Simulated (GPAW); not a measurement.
# Calculated records

```
Cu2HgGeS4 (I-42m): the Cu K absorption edge
1.0
    -2.74365    2.74365    5.27115
     2.74365   -2.74365    5.27115
     2.74365    2.74365   -5.27115
Hg Ge Cu S
1 1 2 4
Direct
  0.00000 0.00000 0.00000
  0.50000 0.50000 0.00000
  0.25000 0.75000 0.50000
  0.75000 0.25000 0.50000
  0.13580 0.60000 0.00000
  0.86420 0.86420 0.46420
  0.60000 0.13580 0.00000
  0.40000 0.40000 0.53580
# method: X-ray absorption from dipole matrix elements to empty bands, plane-wave PAW LDA (and 1 further level or step)
# program: GPAW 26.7.0
# settings of one run: absorber element Cu, edge K, core hole XCH, cutoff 430 eV, 5×5×5 k-mesh, smearing width 0.1 eV, charge keyword -1 e, hole distance 5.487 Å, k mesh spectrum 5×5×5, empty bands 97, core width tabulated 1.55 eV
# cost: 6 runs, 3.2 min in all on 4 MPI ranks of Intel Xeon Platinum 8488C (Sapphire Rapids), shared host (the runs of this entry)
# notes: 1 further run of this session is left out of this account as redundant. The script folds with a Gaussian, whereas the core hole’s own line is a Lorentzian, so the onset is too steep and the first peak too high. The unit cell’s mesh shows no gap over 0.35 eV. That is right for a metallic compound; for a small-gap or correlated insulator it would be the fault of the functional or of the assumed magnetic order, and the hole would be screened too well. The holes are only 5.5 Å apart, so the shape is probably not converged with cell size; no larger cell was run here. The structure is a published determination, not relaxed.
# absorber and edge: Cu K, atom 3 of the ground-state input (counted from 1)
# surroundings: 4 S at 2.31 Å (tetrahedral, site symmetry -4)
# highest intensity below 24 eV: 5.4 eV above the zero, height 1.39
# photon energy of the zero, with the added terms: 8962.0 eV (raw 8991.8 eV; LDA puts this hole about 18 eV below PBE, itself good to a few eV)
```

[Logs are printed without paths, hosts, clocks, repeated set-up lines and the standing remarks that a program may print on its own settings, such as how far it seeks lower states.]

[Hosts, paths, dates, database ids (printed as entryN), source tags and the programs' standing remarks are cut or masked in the printed files.]

[Lists of maxima count a maximum above −3 eV only where it reaches 4 % of the highest in the window and stands out from its surroundings by 2 % of it (1.5 % where it reaches 55 %); shoulders and weaker maxima are passed over, and of the rest the first, up to two pre-edge ones and the few strongest are named.]
